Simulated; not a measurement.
# Bands by layer and vacuum level of the (001) face of hcp Os (6-atom slab), part 2 of 3

Aim: the bands that angle-resolved photoemission would see on the (001) face of hcp Os (6-atom slab), and the vacuum level. Spin–orbit coupling is left out of the bands unless a step names it.

DFT, PBEsol, plane-wave PAW, default files, scalar-relativistic.

So far, work function, upper face (eV): step 3 (relaxation) 5.48.

## Step 4: Layer-resolved bands, DOS and potential (continued)

A(k,E), top over k along the path and E. Zero: Fermi level.

Ten even steps from '_' (0.07 eV⁻¹) to '@' (3.00 eV⁻¹), each cell a mean:
```
====::....::--::::......__......::....==++==::--::----====++
::--==::....--::::::::------::::..::==++==..::::::..::::::::
..::::==--..::--::....::----::::::--==++::..::::::..__......
______..--------------======--------==--..--::..::--..______
..______..::--==----========++======--..::::......::::......
..........::--==++==--::::::--------::::::....::::::--......
::::....__..::--++++==--::----====--::::::::::::::::--==::::
..::::::::----========------==++++==--==----------::::--::..
--==++++++----==****************%%%%**==----::::------::==--
##******==----==**%%##%%@@%%######******++--::....----==++##
--::::--==------++**%%%%%%%%%%##==--==++==------::..::::::--
====--::--====++====**@@@@@@**==------::........::::..::====
..::::--======--::==++--::--++==--::..________....::::::::..
......::----::::====::______..--==--::..........::::==--....
--====--::----==--..__________..--------::..........::------
****====--====--..______________..::--::::::::::::::::--++**
============--..____________________..::::------------==++==
++==--::--------__________________........::::::::::::--==++
::--==++==::..::::______________..--==--::........::--==--::
......::--::....::::__________..--::..::----------====--....
________..::....__--::______::--......::::------==--::..____
__________....__..__----------..__..__..::--------::________
```
Columns: k along the path (Å⁻¹) from 0 to 3.62; rows upwards: E (eV) from -7.7 to 1.19.

A(k,E), middle over k along the path and E. Zero: Fermi level.

Ten even steps from '0' (0.06 eV⁻¹) to '9' (4.06 eV⁻¹), each cell a mean:
```
111012211111011111124211100111
001001211122222111133010000000
001110221111111111231010100000
000011121111111112321111110000
000011122111111113311101111100
111111222222221123211111211111
321000123223233232111222122333
123101223332223432223333322211
001322233444444433323221211000
011232224555455454333100111110
211222223566666632342111111212
554333334358995343311111211245
223332322343234322100000122322
111222113320001343211110112211
333222233100000133332111112223
333223331000000012222222222233
432233210000000000122233322344
543122210000000000011111111235
235431121000000001111000012232
112331112000000012222111123321
000012011200000111112222333100
000001001121012101012333331000
```
Columns: k along the path (Å⁻¹) from 0 to 3.62; rows upwards: E (eV) from -7.7 to 1.19.

Peaks of A(k,E) at the labelled points: for each region the eleven nearest the zero at most, each over 6 % of that point's highest, and the highest may be left out; weight and spread sum the levels within three half widths or 0.3 eV, so near peaks share levels. Peaks of the spectral function, the first 40 of 69 rows:

| point | weight on | E (eV) | A (1/eV) | weight near the peak | rms spread of levels (eV) |
| --- | --- | --- | --- | --- | --- |
| K | total | -6.5 | 2.5 | 2 | 0.239 |
| K | total | -5.84 | 6.242 | 6 | 0.248 |
| K | total | -5 | 6.063 | 5 | 0.179 |
| K | total | -3.36 | 5.113 | 4 | 0.132 |
| K | total | -2.58 | 6.793 | 4 | 0.032 |
| K | total | -1.46 | 3.726 | 3 | 0.275 |
| K | total | -0.9 | 2.22 | 3 | 0.275 |
| K | total | 0.4 | 2.258 | 1 | 0 |
| K | total | 1.02 | 4.239 | 5 | 0.276 |
| K | top | -5.86 | 1.786 | 1.799 | 0.268 |
| K | top | -5.02 | 2.426 | 1.844 | 0.151 |
| K | top | -3.34 | 1.403 | 0.98 | 0.131 |
| K | top | -2.58 | 3.178 | 1.945 | 0.031 |
| K | top | -1.48 | 0.966 | 0.824 | 0.29 |
| K | top | -0.9 | 0.745 | 0.824 | 0.29 |
| K | top | 0.4 | 0.919 | 0.417 | 0 |
| K | top | 1 | 1.859 | 1.457 | 0.268 |
| K | middle | -6.5 | 1.113 | 0.671 | 0.208 |
| K | middle | -5.84 | 2.674 | 2.399 | 0.216 |
| K | middle | -4.78 | 1.727 | 1.31 | 0.217 |
| K | middle | -3.54 | 2.463 | 2.04 | 0.131 |
| K | middle | -1.46 | 1.795 | 1.353 | 0.241 |
| K | middle | -0.92 | 0.729 | 1.353 | 0.241 |
| K | middle | 0.4 | 0.42 | 0.166 | 0 |
| Γ | total | -3.36 | 12.56 | 11 | 0.244 |
| Γ | total | -2.84 | 8.406 | 14 | 0.403 |
| Γ | total | -2.44 | 8.029 | 9 | 0.311 |
| Γ | total | -1.22 | 4.024 | 2 | 0 |
| Γ | total | -0.44 | 4.394 | 3 | 0.125 |
| Γ | total | 0.5 | 4.525 | 3 | 0.085 |
| Γ | top | -3.36 | 3.648 | 3.375 | 0.258 |
| Γ | top | -2.8 | 3.042 | 4.539 | 0.385 |
| Γ | top | -2.46 | 2.921 | 3.265 | 0.298 |
| Γ | top | -1.22 | 1.143 | 0.525 | 0 |
| Γ | top | -0.42 | 1.775 | 1.28 | 0.128 |
| Γ | top | 0.48 | 1.57 | 1.044 | 0.088 |
| Γ | middle | -3.36 | 5.262 | 4.247 | 0.218 |
| Γ | middle | -2.92 | 2.51 | 5.438 | 0.418 |
| Γ | middle | -2.38 | 2.302 | 2.469 | 0.341 |
| Γ | middle | -1.22 | 1.737 | 0.949 | 0 |

The DOS has structure finer than the step of the table below, so its rows give means over 0.5 eV, whole bins alone (the curve runs from -12.6 to 0.975 eV). Peaks (eV: height): total -6.42: 7.16, -4.42: 7.24, -3.52: 8.41, -2.62: 11.0; Os 5d -6.42: 6.02, -5.12: 6.48, -3.52: 7.78, -2.62: 10.3; Os 6s -8.72: 0.883, -8.03: 1.11, -7.62: 1.59, -2.12: 0.667; Os 6p* -2.23: 0.373, -1.32: 0.313, -0.23: 0.295, 0.47: 0.289.

* holds the states left over by the projection beside any projected weight of its own. DOS against E, zero at the Fermi level; means over each step; values in states/eV/cell:

| E (eV) | total | Os 5d | Os 6s | Os 6p* |
| --- | --- | --- | --- | --- |
| -11.5 | 0 | 0 | 2.5e-6 | 0 |
| -11.0 | 0.0357 | 6.2e-5 | 0.0354 | 2.5e-4 |
| -10.5 | 0.181 | 7.9e-4 | 0.178 | 0.00187 |
| -10.0 | 0.317 | 0.00545 | 0.306 | 0.00533 |
| -9.5 | 0.434 | 0.0153 | 0.409 | 0.00939 |
| -9.0 | 0.482 | 0.0358 | 0.434 | 0.0120 |
| -8.5 | 0.734 | 0.0934 | 0.621 | 0.0191 |
| -8.0 | 1.50 | 0.559 | 0.913 | 0.0306 |
| -7.5 | 3.87 | 2.47 | 1.35 | 0.0503 |
| -7.0 | 4.91 | 3.70 | 1.15 | 0.0633 |
| -6.5 | 6.64 | 5.57 | 0.983 | 0.0896 |
| -6.0 | 4.74 | 4.08 | 0.574 | 0.0839 |
| -5.5 | 5.02 | 4.58 | 0.328 | 0.111 |
| -5.0 | 6.43 | 5.96 | 0.319 | 0.150 |
| -4.5 | 6.38 | 5.72 | 0.478 | 0.183 |
| -4.0 | 4.16 | 3.85 | 0.223 | 0.0876 |
| -3.5 | 7.63 | 7.07 | 0.397 | 0.166 |
| -3.0 | 7.23 | 6.76 | 0.307 | 0.160 |
| -2.5 | 10.2 | 9.37 | 0.496 | 0.312 |
| -2.0 | 8.19 | 7.34 | 0.527 | 0.325 |
| -1.5 | 5.54 | 4.81 | 0.426 | 0.300 |
| -1.0 | 4.55 | 4.04 | 0.253 | 0.250 |
| -0.5 | 4.70 | 4.12 | 0.312 | 0.263 |
| 0.0 | 4.29 | 3.76 | 0.282 | 0.244 |
| 0.5 | 5.15 | 4.72 | 0.206 | 0.217 |

Sums over each group's atoms; a table of it gives point samples, which can step over narrow peaks. Table of DOS of the group by E, zero at the Fermi level; 7 of 10 lines; values in states/eV:

| E (eV) | other layers: Os 5d | layer 1: Os 5d | layer 2: Os 5d | layer 3: Os 5d | middle: Os 5d | other layers: Os 6s | layer 1: Os 6s |
| --- | --- | --- | --- | --- | --- | --- | --- |
| -12 | 0 | 0 | 0 | 0 | 0 | 0 | 0 |
| -11 | 1.2e-5 | 3.4e-6 | 8.5e-6 | 0 | 0 | 0.00373 | 6.3e-4 |
| -10 | 0.00234 | 7.5e-4 | 0.00159 | 7.9e-4 | 7.9e-4 | 0.107 | 0.0227 |
| -9 | 0.00670 | 0.00266 | 0.00404 | 0.00509 | 0.00509 | 0.101 | 0.0248 |
| -8 | 0.0984 | 0.0259 | 0.0725 | 0.0974 | 0.0974 | 0.269 | 0.0799 |
| -7 | 1.13 | 0.294 | 0.839 | 0.711 | 0.711 | 0.398 | 0.188 |
| -6 | 1.32 | 0.467 | 0.854 | 0.580 | 0.580 | 0.192 | 0.117 |
| -5 | 1.79 | 0.842 | 0.944 | 1.21 | 1.21 | 0.110 | 0.0711 |
| -4 | 1.12 | 0.496 | 0.621 | 0.560 | 0.560 | 0.0564 | 0.0428 |
| -3 | 2.15 | 1.08 | 1.07 | 0.973 | 0.973 | 0.109 | 0.0651 |
| -2 | 2.57 | 1.55 | 1.01 | 1.15 | 1.15 | 0.216 | 0.151 |
| -1 | 1.31 | 0.827 | 0.478 | 0.653 | 0.653 | 0.0855 | 0.0629 |
| 0 | 1.27 | 0.732 | 0.542 | 0.515 | 0.515 | 0.115 | 0.0955 |

This run's widths, added to any smearing of the DOS itself: Gaussian 0.45 eV, Lorentzian 0.1 eV plus 0.08 an eV of depth. The intensity by binding energy, zero at the Fermi level; values in % of the maximum within 13 eV:

| binding energy (eV) | 21.2 eV | 40.8 eV | 1486.7 eV | 5414.7 eV | 9251.7 eV |
| --- | --- | --- | --- | --- | --- |
| -1 | 1.95 | 1.89 | 1.97 | 1.98 | 2.01 |
| 0 | 25.9 | 25.7 | 26.1 | 26.2 | 26.5 |
| 1 | 52.1 | 51.4 | 52.3 | 52.5 | 52.8 |
| 2 | 85.3 | 84.5 | 85.7 | 86.0 | 86.3 |
| 3 | 83.4 | 81.0 | 83.8 | 83.8 | 83.7 |
| 4 | 57.9 | 54.7 | 58.7 | 58.9 | 59.1 |
| 5 | 62.2 | 58.6 | 63.1 | 63.5 | 63.8 |
| 6 | 50.2 | 47.1 | 51.5 | 52.5 | 53.7 |
| 7 | 39.4 | 35.9 | 41.4 | 43.4 | 45.9 |
| 8 | 13.4 | 12.0 | 14.9 | 16.8 | 19.2 |
| 9 | 3.69 | 3.35 | 4.52 | 5.63 | 7.15 |
| 10 | 1.73 | 1.58 | 2.21 | 2.87 | 3.77 |
| 11 | 1.03 | 0.948 | 1.21 | 1.46 | 1.79 |
| 12 | - | 0.650 | 0.766 | 0.849 | 0.960 |

Maxima picked by a test of local sharpness, so broad peaks and shoulders can be missing; peaks within 0.45 eV of a curve's cut are left out. Valence peaks, by row:

| photon energy (eV) | binding energy (eV) | height (% of the maximum within 13 eV) | main shell | its share (%) |
| --- | --- | --- | --- | --- |
| 21.2 | 6.35 | 50.99 | Os 5d | 99.67 |
| 21.2 | 4.75 | 63.25 | Os 5d | 99.74 |
| 21.2 | 2.5 | 100 | Os 5d | 99.73 |
| 40.8 | 6.3 | 47.56 | Os 5d | 99.86 |
| 40.8 | 4.75 | 59.82 | Os 5d | 99.9 |
| 40.8 | 2.45 | 100 | Os 5d | 99.9 |
| 1487 | 6.35 | 52.65 | Os 5d | 97.2 |
| 1487 | 4.8 | 64.18 | Os 5d | 98.73 |
| 1487 | 2.5 | 100 | Os 5d | 98.97 |
| 5415 | 6.35 | 54.07 | Os 5d | 93.7 |
| 5415 | 4.75 | 64.56 | Os 5d | 97.07 |
| 5415 | 2.45 | 100 | Os 5d | 97.59 |
| 9252 | 6.4 | 55.85 | Os 5d | 88.9 |
| 9252 | 4.75 | 64.87 | Os 5d | 94.87 |
| 9252 | 2.45 | 100 | Os 5d | 95.79 |

From the Fermi level. The planar mean, electrostatic potential by z:

| z (Å) | planar mean, electrostatic potential (eV) |
| --- | --- |
| 0.0 | 5.44 |
| 0.5 | 5.44 |
| 1.0 | 5.44 |
| 1.5 | 5.44 |
| 2.0 | 5.44 |
| 2.5 | 5.44 |
| 3.0 | 5.44 |
| 3.5 | 5.44 |
| 4.0 | 5.44 |
| 4.5 | 5.44 |
| 5.0 | 5.42 |
| 5.5 | 5.35 |
| 6.0 | 5.09 |
| 6.5 | 4.14 |
| 7.0 | 0.745 |
| 7.5 | -11.1 |
| 8.0 | -21.3 |
| 8.5 | -16.8 |
| 9.0 | -5.07 |
| 9.5 | -10.3 |
| 10.0 | -21.3 |
| 10.5 | -18.7 |
| 11.0 | -5.98 |
| 11.5 | -6.16 |
| 12.0 | -18.7 |
| 12.5 | -21.0 |
| 13.0 | -9.62 |
| 13.5 | -3.65 |
| 14.0 | -15.1 |
| 14.5 | -22.0 |
| 15.0 | -14.0 |
| 15.5 | -3.31 |
| 16.0 | -11.1 |
| 16.5 | -21.7 |
| 17.0 | -18.0 |
| 17.5 | -5.71 |
| 18.0 | -9.04 |
| 18.5 | -20.4 |
| 19.0 | -18.6 |
| 19.5 | -5.29 |
| 20.0 | 2.61 |
| 20.5 | 4.67 |
| 21.0 | 5.24 |
| 21.5 | 5.39 |
| 22.0 | 5.43 |
| 22.5 | 5.44 |
| 23.0 | 5.44 |
| 23.5 | 5.44 |
| 24.0 | 5.44 |
| 24.5 | 5.44 |
| 25.0 | 5.44 |
| 25.5 | 5.44 |
| 26.0 | 5.44 |
| 26.5 | 5.44 |

Shapes are the site's partial DOS without matrix elements, which overweights lines from ligand s bands. The intensity, Os L-beta5 by emission energy less the core level's binding energy, zero at the Fermi level; read off at these points:

| emission energy less the core level's binding energy (eV) | intensity, Os L-beta5 (% of the unpolarised maximum) |
| --- | --- |
| -12.50 | 14.2 |
| -12.00 | 16.0 |
| -11.50 | 18.1 |
| -11.00 | 20.7 |
| -10.50 | 23.9 |
| -10.00 | 27.6 |
| -9.50 | 32.1 |
| -9.00 | 37.4 |
| -8.50 | 43.6 |
| -8.00 | 50.5 |
| -7.50 | 57.8 |
| -7.00 | 65.3 |
| -6.50 | 72.5 |
| -6.00 | 79.3 |
| -5.50 | 85.3 |
| -5.00 | 90.5 |
| -4.50 | 94.7 |
| -4.00 | 97.9 |
| -3.50 | 99.7 |
| -3.22 | 100.0 |
| -3.00 | 99.8 |
| -2.50 | 97.9 |
| -2.00 | 93.7 |
| -1.50 | 87.6 |
| -1.00 | 79.8 |
| -0.50 | 71.1 |
| 0.00 | 62.1 |
| 0.50 | 53.3 |
| 1.00 | 45.3 |

Sums over each group's atoms; left-over states aren't shared out by site. Site centres, by row:

| group | element | shell | occupied states | centre of occupied part (eV) | centre up to the window's top (eV) |
| --- | --- | --- | --- | --- | --- |
| layer 1 | Os | 6s | 0.9927 | -4.808 | -4.479 |
| layer 1 | Os | 5d | 6.832 | -3.166 | -2.709 |
| layer 2 | Os | 6s | 0.8892 | -6.631 | -6.447 |
| layer 2 | Os | 5d | 6.809 | -4.103 | -3.649 |
| layer 3 | Os | 6s | 0.9106 | -6.351 | -6.175 |
| layer 3 | Os | 5d | 6.866 | -3.836 | -3.491 |
| middle | Os | 6s | 0.9106 | -6.351 | -6.175 |
| middle | Os | 5d | 6.866 | -3.836 | -3.491 |
| other layers | Os | 6s | 1.882 | -5.669 | -5.39 |
| other layers | Os | 5d | 13.64 | -3.634 | -3.171 |

Recipe: projected DOS times atomic cross section and asymmetry factor (unpolarised light, 60° from the beam), occupied states only, Fermi edge at 300 K, a Lorentzian width of 0.1 eV growing by 0.08 eV per eV of binding energy, and a resolution of 0.45 eV. Each atom is damped by exp[−depth/(λ cos θ)], θ = 0° from the normal, λ from the universal curve. Curves are cut 10 eV under the photon energy, above any shell that the free atom's threshold puts out of reach, or at the lower edge of the window: 11.2 eV at 21.2 eV, 12.7 eV at 40.8 eV, 12.7 eV at 1486.7 eV, 12.7 eV at 5414.7 eV and 12.7 eV at 9251.7 eV. A star in tables and legends marks shells that hold the states left over by the projection (2.3 % of the filled ones), a stand-in for orbitals that the files don't project on. Matrix elements of the solid and inelastic losses aren't modelled, nor non-dipole terms, which matter above 3 keV.

How the area divides among the shells (%):

| shell | 21.2 eV | 40.8 eV | 1486.7 eV | 5414.7 eV | 9251.7 eV |
| --- | --- | --- | --- | --- | --- |
| Os 6s | 0.2 | 0.1 | 2.0 | 4.6 | 8.0 |
| Os 5d | 99.6 | 99.9 | 97.8 | 95.1 | 91.5 |

Cross sections used, in Mb an electron:

| shell | 21.2 eV | 40.8 eV | 1486.7 eV | 5414.7 eV | 9251.7 eV |
| --- | --- | --- | --- | --- | --- |
| Os 6s | 0.054 | 0.014 | 2.8e-4 | 3.0e-5 | 1.1e-5 |
| Os 5d | 4.8 | 2.5 | 0.0019 | 8.9e-5 | 1.8e-5 |

Regions along c: top from 15.6 to 22.7 Å, middle from 11.2 to 15.6 Å.

States with weight above 0.08 nearest the zero at K of the zone, within the window kept, -8.0 to 1.3 eV (levels that the program groups as degenerate share a row):

| E (eV) | weight, total | weight, top | weight, middle |
| --- | --- | --- | --- |
| -3.59 | 2.00 | 0.45 | 1.11 |
| -3.32 | 2.00 | 0.53 | 0.93 |
| -2.62 | 1.00 | 0.47 | 0.06 |
| -2.59 | 1.00 | 0.48 | 0.05 |
| -2.55 | 2.00 | 1.00 | 0.00 |
| -1.48 | 1.00 | 0.34 | 0.31 |
| -1.46 | 1.00 | 0.13 | 0.74 |
| -0.89 | 1.00 | 0.35 | 0.30 |
| 0.39 | 1.00 | 0.42 | 0.17 |
| 1.00 | 2.00 | 0.99 | 0.02 |

States with weight above 0.08 nearest the zero at Γ of the zone, within the window kept, -8.0 to 1.3 eV (levels that the program groups as degenerate share a row):

| E (eV) | weight, total | weight, top | weight, middle |
| --- | --- | --- | --- |
| -2.79 | 1.00 | 0.39 | 0.22 |
| -2.71 | 1.00 | 0.49 | 0.02 |
| -2.46 | 2.00 | 0.84 | 0.31 |
| -2.34 | 2.00 | 0.57 | 0.86 |
| -1.89 | 1.00 | 0.33 | 0.35 |
| -1.23 | 2.00 | 0.53 | 0.95 |
| -0.45 | 2.00 | 0.81 | 0.37 |
| -0.18 | 1.00 | 0.47 | 0.07 |
| 0.36 | 1.00 | 0.40 | 0.20 |
| 0.54 | 2.00 | 0.64 | 0.71 |

States with weight above 0.08 nearest the zero at M of the zone, within the window kept, -8.0 to 1.3 eV (levels that the program groups as degenerate share a row):

| E (eV) | weight, total | weight, top | weight, middle |
| --- | --- | --- | --- |
| -3.04 | 1.00 | 0.38 | 0.24 |
| -2.95 | 1.00 | 0.43 | 0.13 |
| -2.05 | 1.00 | 0.41 | 0.17 |
| -1.92 | 1.00 | 0.21 | 0.58 |
| -1.72 | 1.00 | 0.29 | 0.41 |
| -1.35 | 1.00 | 0.33 | 0.35 |
| -0.86 | 1.00 | 0.34 | 0.33 |
| -0.19 | 1.00 | 0.30 | 0.41 |
| 0.40 | 1.00 | 0.41 | 0.17 |
| 1.03 | 1.00 | 0.38 | 0.24 |

The largest force component on a free atom is 0.048 eV/Å, a little over the usual target of 0.03 eV/Å. The work function differs by 0.03 eV from that of the relaxation's coarser mesh, a measure of the mesh error. At the Fermi level the DOS is 4.05 states/eV a cell, and on the broadened curves Os 5d holds 86 % of the total there.

Cost of the run (SCF, states at listed k-points and DOS, PBEsol, Os, 6 atoms, k-mesh 18×18×1, cutoff 420 eV): 6.8 s of wall time on 8 threads of Arm Neoverse V1, shared host.

(Part 2 of 3 ends here.)

[Logs are printed without paths, hosts, clocks, repeated set-up lines and the standing remarks that a program may print on its own settings, such as how far it seeks lower states.]

[Hosts, paths, dates, database ids (printed as entryN), source tags and the programs' standing remarks are cut or masked in the printed files.]

[Maps of the electrostatic potential energy from the program leave out the sawtooth potential of an applied field or a dipole correction, so their vacuum need not be flat; work functions include it.]
